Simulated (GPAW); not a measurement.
# SnSe2: what the settings do to the optical spectrum

Settings are changed, step by step, from a base run on SnSe2.

Program: GPAW 26.7.0. Level of theory: DFT, RPBE, plane-wave PAW (GPAW data sets), scalar-relativistic, RPA, optical limit. Results are calculated unless marked as measured.

This is a report of a sequence of runs, with most program output left out.

### 1. Starting point

It takes space group P-3m1 (No. 164, trigonal). Conventional cell: a = 3.811 Å, b = 3.811 Å, c = 6.136 Å, α = 90.00°, β = 90.00°, γ = 120.00°. Nearest to Sn lie 6 Se at 2.68 Å. Nearest to Se lie 3 Sn at 2.68 Å. Farther neighbours and most contacts between anions are not listed.

As a file:

```xyz
3
Lattice="3.8110 0.0000 0.0000 -1.9055 3.3004 0.0000 0.0000 0.0000 6.1360" Properties=species:S:1:pos:R:3 pbc="T T T"
Sn    0.0000    0.0000    0.0000
Se    1.9055    1.1001    4.6081
Se    0.0000    2.2003    1.5279
```

### 2. Bands for the response

At the fixed density, many empty bands are solved on the mesh of the response, since the spectrum sums over them.

This step: DFT, RPBE, plane-wave PAW (GPAW data sets), scalar-relativistic, bands at fixed density (GPAW 26.7.0).

The input, nscf.py:

```python
from ase.dft.bandgap import bandgap
from gpaw import GPAW, FermiDirac

calc = GPAW('gs.gpw').fixed_density(kpts={'size': (12, 12, 6), 'gamma': True}, nbands=32, convergence={'bands': 26},
                                    occupations=FermiDirac(0.001), txt='nscf.txt')
print('gap (eV)', bandgap(calc, output=None)[0])
print('direct gap (eV)', bandgap(calc, direct=True, output=None)[0])
calc.write('full.gpw', mode='all')
```

The run is started by

```
OMP_NUM_THREADS=1 python nscf.py
```

Wall time 2.5 min (1 thread of Arm Neoverse V2, shared host); peak memory 0.45 GiB.

Numbers from this step:

```
gap on the k-mesh      : 0.8129 eV
direct gap on the mesh : 1.235 eV
```

### 3. Dielectric function, RPA

Local fields let the induced charge screen the field inside the cell, which as a rule lowers ε, most along directions where the density is uneven.

This step: DFT, RPBE, plane-wave PAW (GPAW data sets), scalar-relativistic, RPA, optical limit (GPAW 26.7.0).

The input, df.py:

```python
from gpaw.response.df import DielectricFunction

df = DielectricFunction('full.gpw', frequencies={'type': 'nonlinear', 'domega0': 0.03, 'omega2': 8},
                        ecut=80,
                        eta=0.1,
                        nbands=26,
                        txt='df.txt')
for direction in ['x', 'z']:
    df.get_dielectric_function(xc='RPA', direction=direction, filename=f'df_{direction}.csv')
```

The run is started by

```
OMP_NUM_THREADS=1 python df.py
```

The job ended after 32 s (1 thread; peak memory 0.61 GiB).

Numbers from this step:

- electronic dielectric constant ε∞, mean over x, y and z (by symmetry where fewer were run): 9.004

The Im ε has structure finer than the step of the table below, so its rows give means over 0.5 eV, whole bins alone (the curve runs from 0 to 11.7 eV). Peaks (eV: height): E ∥ x 3.64: 12.7, 4.29: 15.5, 5.03: 14.4; E ∥ z 1.77: 8.38, 2.13: 7.22, 5.47: 6.55, 9.62: 6.12.

Sum at mesh points, not converged in k; values under the direct gap are tails of Lorentzian lines. Table of Im ε by photon energy; means over each step:

| photon energy (eV) | E ∥ x | E ∥ z |
| --- | --- | --- |
| 0.5 | 0.0860 | 0.116 |
| 1.0 | 0.282 | 0.637 |
| 1.5 | 1.75 | 4.10 |
| 2.0 | 4.10 | 6.98 |
| 2.5 | 5.04 | 4.95 |
| 3.0 | 5.73 | 2.20 |
| 3.5 | 10.8 | 1.39 |
| 4.0 | 11.4 | 1.43 |
| 4.5 | 12.7 | 2.37 |
| 5.0 | 12.9 | 4.39 |
| 5.5 | 9.76 | 5.82 |
| 6.0 | 8.54 | 5.07 |
| 6.5 | 6.93 | 4.29 |
| 7.0 | 5.44 | 4.22 |
| 7.5 | 3.63 | 3.89 |
| 8.0 | 2.75 | 3.07 |
| 8.5 | 3.48 | 3.24 |
| 9.0 | 3.25 | 5.02 |
| 9.5 | 2.75 | 5.88 |
| 10.0 | 2.21 | 5.21 |
| 10.5 | 1.84 | 4.48 |
| 11.0 | 1.61 | 4.08 |

### 4. Fewer bands

The geometry of step 3 again, with the band count changed.

How many empty bands does the window need?

df.py, as its differences from that of step 3:

```diff
@@ -5,5 +5,5 @@
                         eta=0.1,
-                        nbands=26,
+                        nbands=17,
                         txt='df.txt')
-for direction in ['x', 'z']:
+for direction in ['x']:
     df.get_dielectric_function(xc='RPA', direction=direction, filename=f'df_{direction}.csv')
```

The run is started by

```
OMP_NUM_THREADS=1 python df.py
```

Run time: 18 s. Hardware: 1 thread; peak memory 0.57 GiB.

Read-outs, printed or worked out from the files:

```
electronic dielectric constant ε∞ along x : 9.257
```

The runs together. The Im ε by photon energy; read off at these points:

| photon energy (eV) | base run | fewer bands |
| --- | --- | --- |
| 0.00 | 0 | 0 |
| 0.50 | 0.0834 | 0.0830 |
| 1.00 | 0.251 | 0.250 |
| 1.50 | 1.81 | 1.81 |
| 2.00 | 4.62 | 4.60 |
| 2.50 | 5.45 | 5.43 |
| 3.00 | 5.60 | 5.56 |
| 3.50 | 10.5 | 10.4 |
| 3.64 | 12.7 | - |
| 4.00 | 10.2 | - |
| 4.29 | 15.5 | - |
| 4.50 | 11.7 | - |
| 5.00 | 14.2 | - |
| 5.50 | 9.42 | - |
| 6.00 | 8.87 | - |
| 6.50 | 6.77 | - |
| 7.00 | 5.54 | - |
| 7.50 | 3.67 | - |
| 8.00 | 2.78 | - |
| 8.50 | 3.67 | - |
| 9.00 | 3.06 | - |
| 9.50 | 2.71 | - |
| 10.00 | 2.24 | - |
| 10.50 | 1.78 | - |
| 11.00 | 1.52 | - |
| 11.50 | 1.48 | - |

ε∞ along x goes from 9.74 to 9.26, at about the same cost with the bands' step included (this step alone took 18 s, against 32 s). The two runs hold different numbers of directions, so their times don't compare closely.

### 5. One more variant

In this try the input is made faulty on purpose, to show what that does.

df.py, as its differences from that of step 4:

```diff
@@ -5,3 +5,3 @@
                         eta=0.1,
-                        nbands=17,
+                        nbands=14,
                         txt='df.txt')
```

The run is started by

```
OMP_NUM_THREADS=1 python df.py
```

Wall time 14 s (1 thread); peak memory 0.55 GiB.

The run finished. A setting was moved off its sound value on purpose, so it serves as a test and not as the result.

The fault put into the input: too few bands in the response.

The cure is to go back to the base run's input.

ε∞ along x goes from 9.74 to 5.89, at about the same cost with the bands' step included (this step alone took 14 s, against 32 s).

The Im ε has structure finer than the step of the table below, so its rows give means over 0.5 eV, whole bins alone (the curve runs from 0 to 11.7 eV). Peaks (eV: height): sound run 3.64: 12.7, 4.29: 15.5, 5.03: 14.4; this run 3.64: 10.4, 4.29: 9.36.

The runs together. Table of Im ε by photon energy; means over each step:

| photon energy (eV) | sound run | this run |
| --- | --- | --- |
| 0.5 | 0.0860 | 0.0739 |
| 1.0 | 0.282 | 0.256 |
| 1.5 | 1.75 | 1.71 |
| 2.0 | 4.10 | 4.07 |
| 2.5 | 5.04 | 5.05 |
| 3.0 | 5.73 | 5.57 |
| 3.5 | 10.8 | 9.14 |
| 4.0 | 11.4 | 8.21 |
| 4.5 | 12.7 | 5.95 |
| 5.0 | 12.9 | 2.81 |
| 5.5 | 9.76 | 2.89 |
| 6.0 | 8.54 | 2.59 |
| 6.5 | 6.93 | 1.40 |
| 7.0 | 5.44 | 0.326 |
| 7.5 | 3.63 | 0.126 |
| 8.0 | 2.75 | 0.152 |
| 8.5 | 3.48 | 0.115 |
| 9.0 | 3.25 | 0.0515 |
| 9.5 | 2.75 | 0.0303 |
| 10.0 | 2.21 | 0.0218 |
| 10.5 | 1.84 | 0.0176 |
| 11.0 | 1.61 | 0.0148 |

### 6. Local-field cutoff, 15 eV

Local fields come from the short-wavelength part of the response; the cutoff sets how many plane waves describe it.

The input, df.py:

```python
from gpaw.response.df import DielectricFunction

df = DielectricFunction('full.gpw', frequencies={'type': 'nonlinear', 'domega0': 0.03, 'omega2': 8},
                        ecut=15,
                        eta=0.1,
                        nbands=26,
                        txt='df.txt')
for direction in ['z']:
    df.get_dielectric_function(xc='RPA', direction=direction, filename=f'df_{direction}.csv')
```

The run is started by

```
OMP_NUM_THREADS=1 python df.py
```

The job ended after 25 s (1 thread; peak memory 0.26 GiB).

Read-outs, printed or worked out from the files:

| Item | Value |
| --- | --- |
| electronic dielectric constant ε∞ along z | 8.122 |

The local-field cutoff is low, so local fields may not be converged.

The runs together. The Im ε by photon energy; read off at these points:

| photon energy (eV) | base run | local-field cutoff, 15 eV |
| --- | --- | --- |
| 0.00 | 0 | 0 |
| 0.50 | 0.110 | 0.115 |
| 1.00 | 0.466 | 0.482 |
| 1.50 | 3.25 | 3.38 |
| 1.77 | 8.37 | 8.61 |
| 2.00 | 6.37 | 6.62 |
| 2.13 | 7.21 | 7.48 |
| 2.50 | 5.15 | 5.34 |
| 3.00 | 2.21 | 2.40 |
| 3.50 | 1.38 | 1.54 |
| 4.00 | 1.26 | 1.37 |
| 4.50 | 2.11 | 2.28 |
| 5.00 | 4.76 | 5.37 |
| 5.50 | 6.48 | 7.36 |
| 6.00 | 5.07 | 6.58 |
| 6.50 | 4.14 | 5.56 |
| 7.00 | 4.12 | 5.20 |
| 7.50 | 4.21 | 4.73 |
| 8.00 | 3.03 | 3.72 |
| 8.50 | 3.12 | 4.83 |
| 9.00 | 5.17 | 7.55 |
| 9.22 | 5.57 | 8.13 |
| 9.50 | 5.89 | 7.93 |
| 9.62 | 6.11 | 7.68 |
| 10.00 | 5.04 | 6.44 |
| 10.50 | 4.30 | 4.36 |
| 11.00 | 3.87 | 3.54 |
| 11.50 | 3.75 | 2.93 |

ε∞ along z goes from 7.52 to 8.12, at about the same cost with the bands' step included (this step alone took 25 s, against 32 s). The two runs hold different numbers of directions, so their times don't compare closely.

### 7. Tetrahedron sum

Another way to do the sum over the zone.

The input, df.py:

```python
from gpaw.response.df import DielectricFunction

df = DielectricFunction('full.gpw', frequencies={'type': 'nonlinear', 'domega0': 0.03, 'omega2': 8},
                        ecut=80,
                        eta=0.1,
                        nbands=26,
                        integrationmode='tetrahedron integration',
                        txt='df.txt')
for direction in ['x']:
    df.get_dielectric_function(xc='RPA', direction=direction, filename=f'df_{direction}.csv')
```

The run is started by

```
OMP_NUM_THREADS=1 python df.py
```

Run time: 45 s. Hardware: 1 thread; peak memory 0.62 GiB.

Numbers from this step:

| Property | Result |
| --- | --- |
| electronic dielectric constant ε∞ along x | 8.423 |

The tetrahedron sum gives smoother curves; where it departs from the point sum, at least one of the two isn't converged on this mesh.

The Im ε has structure finer than the step of the table below, so its rows give means over 0.5 eV, whole bins alone (the curve runs from 0 to 11.7 eV). Peaks (eV: height): base run 3.64: 12.7, 4.29: 15.5, 5.03: 14.4; tetrahedron sum 5.12: 11.3.

The runs together. The Im ε by photon energy; means over each step:

| photon energy (eV) | base run | tetrahedron sum |
| --- | --- | --- |
| 0.5 | 0.0860 | 0.0590 |
| 1.0 | 0.282 | 0.162 |
| 1.5 | 1.75 | 0.787 |
| 2.0 | 4.10 | 2.75 |
| 2.5 | 5.04 | 5.16 |
| 3.0 | 5.73 | 4.73 |
| 3.5 | 10.8 | 6.47 |
| 4.0 | 11.4 | 10.1 |
| 4.5 | 12.7 | 10.8 |
| 5.0 | 12.9 | 11.2 |
| 5.5 | 9.76 | 9.26 |
| 6.0 | 8.54 | 8.66 |
| 6.5 | 6.93 | 7.30 |
| 7.0 | 5.44 | 5.81 |
| 7.5 | 3.63 | 3.75 |
| 8.0 | 2.75 | 2.88 |
| 8.5 | 3.48 | 3.19 |
| 9.0 | 3.25 | 2.98 |
| 9.5 | 2.75 | 2.56 |
| 10.0 | 2.21 | 2.11 |
| 10.5 | 1.84 | 1.82 |
| 11.0 | 1.61 | 1.61 |

ε∞ along x goes from 9.74 to 8.42, at about the same cost with the bands' step included (this step alone took 45 s, against 32 s). The two runs hold different numbers of directions, so their times don't compare closely.

### 8. Cost and result

Missteps, static runs and runs along another axis are left out of this table.

Times include the step that made the bands; memory is that of the last step alone.

Times are for 1 thread of Arm Neoverse V2, shared host. The runs compared:

| no. | run | electronic dielectric constant ε∞ along x | time | memory (GiB) |
| --- | --- | --- | --- | --- |
| 1 | dielectric function, RPA | 9.743 | 3.1 min | 0.61 |
| 2 | fewer bands | 9.257 | 2.9 min | 0.57 |
| 3 | tetrahedron sum | 8.423 | 3.3 min | 0.62 |

### 9. Results

```json
{
  "electronic dielectric constant ε∞, mean over x, y and z (by symmetry where fewer were run) (RPA)": "9.00"
}
```

ε∞, missteps apart, moves most in “tetrahedron sum, E ∥ x” (-14 %), “local-field cutoff, 15 eV, E ∥ z” (+8 %) and “fewer bands, E ∥ x” (-5 %). On the mesh the gap is 0.81 eV and the least direct gap 1.24 eV, so on this mesh the band edges lie at different points. Across the runs of step 8 the electronic dielectric constant ε∞ along x runs from 8.42 (tetrahedron sum) to 9.74 (dielectric function, RPA). Excitons and phonon-assisted transitions are missing; RPBE gaps are as a rule too small, which pulls the onset down and ε∞ up. Spin-orbit coupling is left out although heavy atoms are present. The curves end at 12 eV, about where the summed bands run out. In the base run the sum runs over mesh points 0.17 Å⁻¹ apart with no interpolation, so peaks are partly noise of the mesh; over so small a direct gap single mesh points weigh heavily, so ε∞, n and their changes from run to run can be far off.

[Machine, clock and banner lines and Python warnings are left out of the logs.]

[Logs are printed without paths, hosts, clocks, repeated set-up lines and the standing remarks that a program may print on its own settings, such as how far it seeks lower states.]

[Hosts, paths, dates, database ids (printed as entryN), source tags and the programs' standing remarks are cut or masked in the printed files.]
